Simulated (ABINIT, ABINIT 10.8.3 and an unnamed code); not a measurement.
# Do two plane-wave codes agree on AlGa3N4 (P-43m)?

At matched settings, how closely do two programs agree for AlGa3N4 (P-43m)?

Method: PBEsol and many-body steps on it, plane waves, in ABINIT 10.8.3 and the unnamed code.

### 1. Set-up

Symmetry: P-43m, No. 215, cubic system. The conventional cell has a = 4.472 Å, b = 4.472 Å, c = 4.472 Å, α = 90.00°, β = 90.00°, γ = 90.00°. Nearest to Al lie 4 N at 1.89 Å. Ga has 4 N at 1.95 Å nearest. Nearest to N lie 1 Al at 1.89 Å and 3 Ga at 1.95 Å. Farther neighbours and most contacts between anions are not listed.

The cell and positions are those that the Materials Project relaxed with its own functionals (PBE, PBE+U or r2SCAN), kept fixed.

### 2. Empty states on the mesh, 2×2×2 mesh, 206 bands

This step: ABINIT 10.8.3; DFT, PBEsol, plane waves, norm-conserving pseudopotentials.

The sums over transitions need many empty states on a uniform mesh; this step solves for them.

run.abi

```
acell 3*1.0 Angstrom
rprim 
  4.471685360000 0.000000000000 0.000000000000
  0.000000000000 4.471685360000 0.000000000000
  0.000000000000 0.000000000000 4.471685360000
ntypat 3
znucl 13 31 7
natom 8
typat 1 2 2 2 3 3 3 3
xred 
  0.000000000000 0.000000000000 0.000000000000
  0.500000000000 0.500000000000 0.000000000000
  0.500000000000 0.000000000000 0.500000000000
  0.000000000000 0.500000000000 0.500000000000
  0.755714420000 0.755714420000 0.244285580000
  0.755714420000 0.244285580000 0.755714420000
  0.244285580000 0.755714420000 0.755714420000
  0.244285580000 0.244285580000 0.244285580000
pp_dirpath "pseudos"
pseudos "Al.upf, Ga.upf, N.upf"
ecut 45
ngkpt 2 2 2
nshiftk 1
shiftk 0 0 0
kptopt 1
chksymbreak 0
iscf -2
irdden 1
istwfk *1
nband 206
nbdbuf 18
tolwfr 1e-09
nstep 60
prtvol 0
indata_prefix "in"
outdata_prefix "out"
tmpdata_prefix "tmp"
```

Launch:

```bash
$ OMP_NUM_THREADS=1 mpirun -n 4 abinit run.abi > log
```

Numbers of over 12 decimals in the logs are rounded to 6 here.

The program printed:

```text
.Version 10.8.3 of ABINIT. v10.8.2 released Aug 2026.

 Symmetries : space group P-4 3 m (#215); Bravais cP (primitive cubic)
[... echo of the input left out ...]
== DATASET  1 ==================================================================
-   mpi_nproc: 4, omp_nthreads: 1 (-1 if OMP is not activated)

--- !DatasetInfo
iteration_state: {dtset: 1, }
dimensions: {natom: 8, nkpt: 4, mband: 206, nsppol: 1, nspinor: 1, nspden: 1, mpw: 8744, }
cutoff_energies: {ecut:  45.0, pawecutdg:  -1.0, }
[...]
2.80964    2.80964    2.81777    2.81777    2.81777    2.84547    2.84547    2.84547
   2.84950    2.84950    2.88491    2.88491    2.93025    2.94577    2.94577    2.94578
   2.99036    2.99040    2.99095    3.03644    3.03751    3.04664
 prteigrs : prtvol=0 or 1, do not print more k-points.

== END DATASET(S) ==============================================================
================================================================================

 -outvars: echo values of variables after computation  --------
            nband         206
             nkpt           4
          spgroup         215
 [... the other variables as echoed above ...]

 Calculation completed.
```

On 4 MPI ranks of Intel Xeon Platinum 8259CL at 2.50GHz (Skylake/Cascade Lake), shared host.

This step gave:

```
gap                                                           : 2.296 eV
k of the valence top                                          : 0, 0, 0
k of the conduction bottom                                    : 0, 0, 0
least direct gap                                              : 2.296 eV
k points computed                                             : 4
lowest point of the top converged band, above the valence top : 70.2220 eV
```

On this mesh the gap is 2.296 eV.

The density comes from a self-consistent run that is not shown.

### 3. Screening, 2×2×2 mesh, 102 bands, screening to 114.3 eV

The RPA dielectric matrix is built and inverted for each q.

This step: RPA screening on PBEsol, plane waves, norm-conserving pseudopotentials.

Edit run.abi of step 2 so:

```diff
@@ -26,10 +26,11 @@
 chksymbreak 0
-iscf -2
-irdden 1
 istwfk *1
-nband 206
-nbdbuf 18
-tolwfr 1e-09
-nstep 60
-prtvol 0
+occopt 1
+irdwfk 1
+optdriver 3
+nband 102
+ecuteps 4.2
+inclvkb 2
+awtr 1
+symchi 1
 indata_prefix "in"
```

The program printed:

```text
.Version 10.8.3 of ABINIT. v10.8.2 released Aug 2026.

 Symmetries : space group P-4 3 m (#215); Bravais cP (primitive cubic)
[... echo of the input left out ...]
== DATASET  1 ==================================================================
-   mpi_nproc: 4, omp_nthreads: 1 (-1 if OMP is not activated)

--- !DatasetInfo
iteration_state: {dtset: 1, }
dimensions: {natom: 8, nkpt: 4, mband: 102, nsppol: 1, nspinor: 1, nspden: 1, mpw: 8744, }
cutoff_energies: {ecut:  45.0, pawecutdg:  -1.0, }
electrons: {nelect:   8.60000000E+01, charge:   0.00000000E+00, occopt:   1.00000000E+00, tsmear:   1.00000000E-02, }

 SCREENING: Calculation of the susceptibility and dielectric matrices

 Based on a program developped by R.W. Godby, V. Olevano, G. Onida, and L. Reining.
 Incorporated in ABINIT by V. Olevano, G.-M. Rignanese, and M. Torrent.
.Using double precision arithmetic ; gwpc =  8

[... cell and pseudopotentials left out ...]
--------------------------------------------------------------------------------

 ==== K-mesh for the wavefunctions ====
 Number of points in the irreducible wedge :     4
[... list of points left out ...]
 Together with 24 symmetry operations and time-reversal symmetry
 yields     8 points in the full Brillouin Zone.

 ==== Q-mesh for the screening function ====
 Number of points in the irreducible wedge :     4
[... list of points left out ...]
 Together with 24 symmetry operations and time-reversal symmetry
 yields     8 points in the full Brillouin Zone.

 setmesh: FFT mesh size selected  =    36x   36x   36
          total number of points  =        46656

 vcoul_init : cutoff-mode = AUXILIARY_FUNCTION
 q-points for optical limit:   1
     1)      0.000010    0.000020    0.000030

- screening: taking advantage of time-reversal symmetry
- Maximum band index for partially occupied states nbvw = 43
- Remaining bands to be divided among processors   nbcw = 59
- Number of bands treated by each node ~14

 Number of electrons calculated from density =   86.0000; Expected =   86.0000
 average of density, n =  0.142524
 r_s =    1.1876
 omega_plasma =   36.4166 [eV]

 calculating chi0 at frequencies [eV] :
  1    0.000000E+00    0.000000E+00
  2    0.000000E+00    3.641662E+01

--------------------------------------------------------------------------------
  q-point number  1        q = ( 0.000000, 0.000000, 0.000000) [r.l.u.]
--------------------------------------------------------------------------------
[... chi0 elements left out ...]
 For q-point:  0.000010 0.000020 0.000030
  dielectric constant =   8.0707
  dielectric constant without local fields =   8.6517

  Average fulfillment of the sum rule on Im[epsilon] for q-point    1 :     24.83  [%]
[... wings left out ...]
  q-point number  2        q = ( 0.500000, 0.000000, 0.000000) [r.l.u.]
--------------------------------------------------------------------------------
[... chi0 elements left out ...]
  Average fulfillment of the sum rule on Im[epsilon] for q-point    2 :     29.31  [%]

 [... 2 further q-points ...]
```

Numbers from this step:

| Quantity | Value |
| --- | --- |
| ε∞ with local fields, on this mesh, along the program's q direction | 8.071 |
| the same without local fields | 8.652 |
| plasma frequency | 36.42 eV |
| plane waves in the screening matrix | 251 |

Local fields lower ε∞ by 7 %. On a Γ-centred mesh this coarse the value itself is usually too large, while a short band sum pulls it down.

### 4. ABINIT, norm-conserving, Godby-Needs plasmon pole

The self-energy is evaluated for the states that the input lists, and the levels follow from it, in one-shot runs by the linearised quasiparticle equation.

This step: G0W0 on PBEsol, plane waves, norm-conserving pseudopotentials.

Edit run.abi of step 3 so:

```diff
@@ -29,8 +29,15 @@
 irdwfk 1
-optdriver 3
+optdriver 4
 nband 102
+gwcalctyp 0
+ecutsigx 45
+symsigma 1
+nkptgw 1
+kptgw 
+  0.0000000000 0.0000000000 0.0000000000
+bdgw 
+  41 47
 ecuteps 4.2
-inclvkb 2
-awtr 1
-symchi 1
+irdscr 1
+ppmodel 1
 indata_prefix "in"
```

The program printed:

```text
.Version 10.8.3 of ABINIT. v10.8.2 released Aug 2026.

 Symmetries : space group P-4 3 m (#215); Bravais cP (primitive cubic)
[... echo of the input left out ...]
== DATASET  1 ==================================================================
-   mpi_nproc: 4, omp_nthreads: 1 (-1 if OMP is not activated)

--- !DatasetInfo
iteration_state: {dtset: 1, }
dimensions: {natom: 8, nkpt: 4, mband: 102, nsppol: 1, nspinor: 1, nspden: 1, mpw: 8744, }
cutoff_energies: {ecut:  45.0, pawecutdg:  -1.0, }
electrons: {nelect:   8.60000000E+01, charge:   0.00000000E+00, occopt:   1.00000000E+00, tsmear:   1.00000000E-02, }

 SIGMA: Calculation of the GW corrections

 Based on a program developped by R.W. Godby, V. Olevano, G. Onida, and L. Reining.
 Incorporated in ABINIT by V. Olevano, G.-M. Rignanese, and M. Torrent.
.Using double precision arithmetic ; gwpc =  8

[... cell and pseudopotentials left out ...]
--------------------------------------------------------------------------------

 ==== K-mesh for the wavefunctions ====
 Number of points in the irreducible wedge :     4
[... list of points left out ...]
 Together with 24 symmetry operations and time-reversal symmetry
 yields     8 points in the full Brillouin Zone.

 ==== Q-mesh for screening function ====
 Number of points in the irreducible wedge :     4
[... list of points left out ...]
 Together with 24 symmetry operations and time-reversal symmetry
 yields     8 points in the full Brillouin Zone.

 vcoul_init : cutoff-mode = AUXILIARY_FUNCTION
 q-points for optical limit:   1
     1)      0.000010    0.000020    0.000030
 setmesh: FFT mesh size selected  =    54x   54x   54
          total number of points  =       157464

 Number of electrons calculated from density =   86.0000; Expected =   86.0000
 average of density, n =  0.142524
 r_s =    1.1876
 omega_plasma =   36.4166 [eV]

 === KS Band Gaps ===
  >>>> For spin  1
   Minimum direct gap =   2.2961 [eV], located at k-point      :   0.0000  0.0000  0.0000
   Fundamental gap    =   2.2961 [eV], Top of valence bands at :   0.0000  0.0000  0.0000
                                       Bottom of conduction at :   0.0000  0.0000  0.0000
 SIGMA fundamental parameters:
 PLASMON POLE MODEL  1
 number of plane-waves for SigmaX                 8709
 number of plane-waves for SigmaC and W            251
 number of plane-waves for wavefunctions          8709
 number of bands                                   102
 number of independent spin polarizations            1
 number of spinorial components                      1
 number of k-points in IBZ                           4
 number of q-points in IBZ                           4
 number of symmetry operations                      24
 number of k-points in BZ                            8
 number of q-points in BZ                            8
 number of frequencies for dSigma/dE                 9
 frequency step for dSigma/dE [eV]                0.25
 number of omega for Sigma on real axis              0
 max omega for Sigma on real axis  [eV]           0.00
 zcut for avoiding poles [eV]                     0.10

 EPSILON^-1 parameters (SCR file):
 dimension of the eps^-1 matrix on file            251
 dimension of the eps^-1 matrix used               251
 number of plane-waves for wavefunctions          8709
 number of bands                                   102
 number of q-points in IBZ                           4
 number of frequencies                               2
 number of real frequencies                          1
 number of imag frequencies                          1

 matrix elements of self-energy operator (all in [eV])

 Perturbative Calculation

--- !SelfEnergy_ee
iteration_state: {dtset: 1, }
kpoint     : [   0.000,    0.000,    0.000, ]
spin       : 1
KS_gap     :    2.296
QP_gap     :    3.239
Delta_QP_KS:    0.943
data: !SigmaeeData |
     Band     E0 <VxcDFT>   SigX SigC(E0)      Z dSigC/dE  Sig(E)    E-E0       E
       41   6.453 -18.191 -21.692   3.763   0.794  -0.259 -17.983   0.208   6.661
       42   6.453 -18.191 -21.692   3.763   0.794  -0.259 -17.983   0.208   6.661
       43   6.453 -18.191 -21.692   3.763   0.794  -0.259 -17.983   0.208   6.661
       44   8.749 -13.984  -9.310  -3.265   0.817  -0.224 -12.834   1.151   9.900
       45   9.814 -11.751  -7.185  -3.477   0.835  -0.197 -10.842   0.909  10.723
       46   9.814 -11.751  -7.185  -3.477   0.835  -0.197 -10.842   0.909  10.723
       47   9.814 -11.751  -7.185  -3.477   0.835  -0.197 -10.842   0.909  10.723

== END DATASET(S) ==============================================================
================================================================================

 -outvars: echo values of variables after computation  --------
           etotal      0.0000000000E+00
            nband         102
             nkpt           4
          spgroup         215
 [... the other variables as echoed above ...]

 Calculation completed.
```

This step gave:

```
G0W0 gap on the points computed              : 3.239 eV
starting gap on the mesh                     : 2.296 eV
k of the valence top                         : 0, 0, 0
k of the conduction bottom                   : 0, 0, 0
Z at the valence top                         : 0.794
Z at the conduction bottom                   : 0.817
least direct G0W0 gap on the computed points : 3.239 eV
```

The gap on the mesh goes from 2.30 eV to 3.24 eV, a correction of +0.94 eV.

### 5. The unnamed code, norm-conserving, Godby-Needs plasmon pole

This step: unnamed code; G0W0 on PBEsol, plane waves, norm-conserving pseudopotentials.

G0W0 replaces the xc potential by the self-energy, built once from these orbitals. Only a window of levels is corrected, while the sums run over the empty bands that the input names.

input.yaml

```yaml
crystal:
  lattice:
    - [4.47168536, 0.0, 0.0]
    - [0.0, 4.47168536, 0.0]
    - [0.0, 0.0, 4.47168536]
  atoms:
    - { symbol: Al, position: [0.0, 0.0, 0.0] }
    - { symbol: Ga, position: [0.5, 0.5, 0.0] }
    - { symbol: Ga, position: [0.5, 0.0, 0.5] }
    - { symbol: Ga, position: [0.0, 0.5, 0.5] }
    - { symbol: "N", position: [0.75571442, 0.75571442, 0.24428558] }
    - { symbol: "N", position: [0.75571442, 0.24428558, 0.75571442] }
    - { symbol: "N", position: [0.24428558, 0.75571442, 0.75571442] }
    - { symbol: "N", position: [0.24428558, 0.24428558, 0.24428558] }
kpoints:
  mp_grid: { grid: [2, 2, 2] }
hamiltonian:
  xc: pbesol
  pseudopotentials: { kind: nc, accuracy: stringent }
scf:
  occupations: { method: fixed }
gw:
  n_empty_bands: 59
  ecut_chi: 114.29
  qp_bands: [v2, c2]
  qp_kpoints: [[0.0, 0.0, 0.0]]
  screening: { model: godby_needs }
  pair_densities: pseudo
  plasmon_pole_fit_frequency: 36.4166
basis:
  ecutwfc: 1224.51
```

Launch:

```bash
$ dft run input.yaml --threads 4 --pin off --max-ram 7372MiB --backend cpu --events-out ev --progress --plain --runs-dir out
```

The program printed:

```text
Warning: basis.ecutwfc = 1224.51 eV is below the records' recommended 1551.049016 eV, and the density's cutoff is lower with it unless basis.ecutrho_ratio is high enough to keep the records' density cutoff: compare with a run at a higher cutoff
Engine: dft, x86_64-unknown-linux-gnu
Pseudopotentials: kind: nc
Pseudopotential: Al, nc, valence charge 3, recommended cutoff 544.227725 eV (normal), Al.nc.paw (PseudoDojo's, or run here from an input of PseudoDojo's; its table is named by hamiltonian.pseudopotentials.accuracy)
Pseudopotential: Ga, nc, valence charge 21, recommended cutoff 1551.049016 eV (normal), Ga.nc.paw (PseudoDojo's, or run here from an input of PseudoDojo's; its table is named by hamiltonian.pseudopotentials.accuracy)
Pseudopotential: N, nc, valence charge 5, recommended cutoff 1142.878222 eV (normal), N.nc.paw (PseudoDojo's, or run here from an input of PseudoDojo's; its table is named by hamiltonian.pseudopotentials.accuracy)
Functional definition: PBEsol
  exchange = pbesol_x
  correlation = pbesol_c
Crystal: 8 atoms, lattice volume = 89.416 Å³
Basis set: ecut = 1224.51 eV, 8709 PW (Γ)
Bands: 52, of which v1, the nominal top of the filled ones, is band 43 counted from 1 (42 counted from 0)
Symmetry: 24 space group operations
Space group: P-43m (ITA 215), of the structure as read, at distance tolerance 4.5e-5 Å
k-points: 4 of 8
Non-local potential: Al, projectors of the file, l = 0: 2, l = 1: 2, l = 2: 2
Non-local potential: Ga, projectors of the file, l = 0: 2, l = 1: 2, l = 2: 2
Non-local potential: N, projectors of the file, l = 0: 2, l = 1: 2
Initial density: superposition of atomic densities (chi_scale 0.1, normalization cell, long waves kept (reshape's long-wave potential 0.06 eV rms))
Initial wavefunctions: pseudopotential atomic-orbital guess
Functional: x = pbesol(κ = 0.804, μ = 0.123457), c = pbesol(β = 0.046)
SCF iter   1: F=—  HF=-21438.357508 eV  |F-HF|=—  |Δ(HF+E_count)|=         —  Δρ=1.08e-1  dr2=9.18e0  ethr=3.10e-3  ⟨swp⟩=4.8  Hψ=642  notcnv=0  defer=24
preconditioner: auto → Resta (q_TF=auto, 2.711 Å⁻¹)  ε∞=4.2  [insulator: Δε(μ)=3.066 eV  Ē_g=17.279 eV  n_scr=26 (ndim 8)  ℏωp=30.9 eV  f_vac=0.000  ε∞_Penn≈4.2]
SCF iter   2: F=—  HF=-21435.836697 eV  |F-HF|=—  |Δ(HF+E_count)|=    2.52e0  Δρ=4.08e-2  dr2=1.01e0  ethr=3.10e-3  ⟨swp⟩=2.5  Hψ=384  notcnv=0  defer=26
SCF iter   3: F=—  HF=-21435.603378 eV  |F-HF|=—  |Δ(HF+E_count)|=   2.33e-1  Δρ=1.65e-2  dr2=1.81e-1  ethr=1.18e-3  ⟨swp⟩=2.2  Hψ=247  notcnv=0  defer=24
SCF iter   4: F=—  HF=-21435.578270 eV  |F-HF|=—  |Δ(HF+E_count)|=   2.51e-2  Δρ=3.02e-3  dr2=3.67e-3  ethr=2.11e-4  ⟨swp⟩=2.2  Hψ=248  notcnv=0  defer=24
SCF iter   5: F=—  HF=-21435.579614 eV  |F-HF|=—  |Δ(HF+E_count)|=   1.34e-3  Δρ=1.15e-3  dr2=5.27e-4  ethr=4.27e-6  ⟨swp⟩=2.2  Hψ=343  notcnv=0  defer=24
SCF iter   6: F=—  HF=-21435.579849 eV  |F-HF|=—  |Δ(HF+E_count)|=   2.34e-4  Δρ=4.21e-4  dr2=5.48e-5  ethr=6.13e-7  ⟨swp⟩=2.0  Hψ=371  notcnv=0  defer=24
SCF iter   7: F=—  HF=-21435.579833 eV  |F-HF|=—  |Δ(HF+E_count)|=   1.59e-5  Δρ=3.91e-5  dr2=5.21e-7  ethr=6.38e-8  ⟨swp⟩=2.8  Hψ=446  notcnv=0  defer=15
SCF iter   8: F=-21435.579833 eV  HF=-21435.579833 eV  |F-HF|=9.60e-9  |Δ(HF+E_count)|=   8.80e-8  Δρ=7.18e-6  dr2=1.83e-8  ethr=1.16e-10  ⟨swp⟩=11.0  Hψ=797  notcnv=0
SCF 1 converged in 8 iterations: F = -21435.579833 eV  dr2 = 1.83e-8
NSCF: frozen V_eff on 4 k-points
G₀W₀ screening: q 1/4
[... further progress lines ...]
SCF converged after 8 iterations
Free energy (F): -21435.579833 eV
Harris-Foulkes:  -21435.579833 eV  (|F-HF|=9.60e-9)
Internal energy: -21435.579833 eV  (E = F + TS)
E sigma→0 (E₀):  -21435.579833 eV
Fermi energy:    10.422728 eV
--- Per-component energies (eV) ---
  E_band       = -2194.588491
  E_kinetic    = 10634.379984
  E_local      = -23130.892606  (includes V_loc(G=0)·N_el)
  E_nonlocal   = -4939.652023
  E_hartree    = 8996.275702
  E_xc         = -2437.437854
  E_vxc        = -2750.990907  (∫ρ·V_xc dr)
  E_ewald      = -10558.253036
  E_smearing   = -0.000000  (= −TS)
  E_closure    = 0.000000  (closes the sum)
  Σ components = -21435.579833   (vs F -21435.579833, Δ=0.00e0)
--- Band table (eV) ---
  k-point 0: bands = [... 39 lower, 7.9557, 10.4227, 10.4227, 10.4227, 12.6990, 13.7476, 13.7476, 13.7476, ... 5 higher]
  k-point 1: bands = [... 39 lower, 8.9470, 8.9470, 9.2255, 9.2255, 15.2425, 15.3404, 16.5483, 16.5483, ... 5 higher]
  k-point 2: bands = [... 39 lower, 9.4379, 9.4818, 9.4818, 9.8140, 17.0043, 17.2107, 17.2107, 17.6445, ... 5 higher]
  k-point 3: bands = [... 39 lower, 9.6826, 9.7436, 9.7436, 9.7436, 15.3134, 15.3134, 15.3134, 16.5600, ... 5 higher]
--- G₀W₀: ω_p = 36.4166 eV, 8 q-points, 59 empty bands' worth ---
  eigenvalues of the whole cell's RPA ε∞ on this k-mesh (on a slab, of 1 + 4πα/V) = 8.4253, 8.4253, 8.4253; static W/v taken at q = 0 is 0.118691
  GN-PPA: 40884/469961 pairs with Re ω̃² < 0 across q-mesh
  bands read: the sum over 102 bands ends inside a degenerate multiplet in 3 slots, whose members it reads at an even weight; the widest, k=3: bands 101 to 103 (counted from 1) at 2/3 each
    ik  band        ε_KS         Σx   Σc(E_QP)       V_xc       Z   E_QP_lin       E_QP  E_QP is
     0    42     10.4227   -22.1365     3.9615   -18.1709  0.7875    10.4187    10.4187  root
     0    43     10.4227   -22.1365     3.9615   -18.1709  0.7875    10.4187    10.4187  root
     0    44     12.6990    -9.3220    -3.7051   -13.9927  0.8098    13.6695    13.6647  root
     0    45     13.7476    -7.2254    -3.8297   -11.7626  0.8287    14.4577    14.4551  root
```

The job ended after 6.9 s (4 threads; peak memory 0.83 GiB; 24 s of CPU time).

Numbers from this step:

```yaml
g0w0_gap_on_the_points_computed: 3.246 eV
starting_gap_on_the_mesh: 2.276 eV
z_at_the_valence_top: 0.7875
z_at_the_conduction_bottom: 0.8098
k_of_the_valence_top: 0, 0, 0
k_of_the_conduction_bottom: 0, 0, 0
gap_by_the_linearised_equation: 3.251 eV
```

Against G0W0 in ABINIT (2×2×2 mesh, 102 bands, screening to 114.3 eV, Godby-Needs plasmon pole), the gap moves by +0.007 eV.

[end of part 1 of 2]

[Paths, hosts, dates, memory and timing lines, banners, echoed tables and standing remarks are left out of the program output.]

[Logs are printed without paths, hosts, clocks, repeated set-up lines and the standing remarks that a program may print on its own settings, such as how far it seeks lower states.]

[Runs of the session that timed out or met a known fault of the program may be left out.]

[Hosts, paths, dates, database ids (printed as entryN), source tags and the programs' standing remarks are cut or masked in the printed files.]

[G0W0 gaps are taken among the corrected bands and points alone; a level outside them can change the order at an edge.]

[Where the unnamed code stands beside ABINIT at settings called matched, ABINIT's density can come from a denser mesh and the files from another edition; pairs whose starting gaps differed by over 0.03 eV were left out, so agreement reads better than it is.]
